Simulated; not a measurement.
## SnS (Pnma): mode 7 B3u against volume, fitted and tested on a withheld row

System: SnS (Pnma), 4 S and 4 Sn in the cell. From the study “Phonons of SnS (Pnma) against volume”.

Method: DFT PBEsol+D3(BJ), scalar-relativistic, plane waves, PAW; PAW set soft_1. Settings shared by all rows: cutoff 420 eV. At volume ratio 0.9, 0.92 and 0.94 the gap on the mesh is under 0.05 eV, where mesh and smearing no longer suit, so these members are left out. With the field response the log warns that the k mesh is coarse for the force constants too, so the frequencies are to be taken as unconverged. These are harmonic frequencies at zero temperature: anharmonic shifts, linewidths and thermal expansion are left out. Spin-orbit coupling is left out, which can matter for the heavy elements here. In at least one run the field response is not settled by the k meshes in reach, so its dielectric tensor, Born charges and longitudinal modes are rough.

Without the LO-TO term; each mode is tracked from rest by its pattern, and modes that stay within 0.3 cm⁻¹ of each other stand once; the 10 lowest of 21 levels; members with a gap under 0.05 eV are left out; shape and atoms are relaxed in each cell where symmetry leaves them free.

Results; the value marked ? is withheld:

```
volume (Å³/atom)  mode 7 B3u (cm⁻¹)
          21.271              58.41
          21.714              59.98
          21.936              60.73
          22.157              61.43
            22.6              62.85
          23.044              64.15
          23.487                  ?
```

In doubt: the program warns that the response may not be converged on this k-mesh (in some of the runs), which bears on the force constants and all frequencies.

**Question.** Choose a law, fit it, and give the withheld mode 7 B3u (volume = 23.487 Å³/atom).

**Law.** A mode obeys ln ω = const − γ ln V where its Grüneisen parameter γ is constant; over this range γ drifts, so a parabola in u = ln(V/22.157) is fitted. In symbols, ln ω = c0 + c1 u + c2 u², with mode 7 B3u in cm⁻¹.

**Fit.** Least squares on 6 rows gives c0 = 4.11821, c1 = 1.1677 and c2 = -1.8128.

```
volume (Å³/atom)    ln ω  computed     fit  computed − fit
          21.271  4.0675     58.41  58.413          -0.003
          21.714  4.0940     59.98  59.973           0.007
          21.936  4.1064     60.73  60.723           0.007
          22.157  4.1179     61.43  61.449          -0.019
            22.6  4.1408     62.85  62.842           0.008
          23.044  4.1612     64.15  64.152          -0.002
```

At u = 0 the slope gives γ = −c1 = -1.17, and γ changes by −2 c2 = 3.63 per unit of ln V.

**Prediction.** At volume = 23.487 Å³/atom, the fit gives ln ω = 4.1801, so the law predicts 65.374 cm⁻¹. The computed value is 65.40 cm⁻¹, 0.026 above the prediction (under 0.1 % of it). The row lies beyond the fitted rows, so this is an extrapolation.

Wall times in the study that this comes from, which may hold more runs than are used here (PBEsol+D3(BJ), SnS, 8 atoms, cutoff 420 eV), all on 4 threads of AMD EPYC 9R45 (Zen 5), shared host:

| run | k-mesh | runs | wall time |
| --- | --- | --- | --- |
| cell relaxation | 2×6×6 | 1 | 13 s |
| cell relaxation | 4×8×8 | 8 | 14 to 29 s each |
| DFPT phonons | 4×8×8 | 7 | 2.5 to 2.8 min each |

[Logs are printed without paths, hosts, clocks, repeated set-up lines and the standing remarks that a program may print on its own settings, such as how far it seeks lower states.]

[Hosts, paths, dates, database ids (printed as entryN), source tags and the programs' standing remarks are cut or masked in the printed files.]
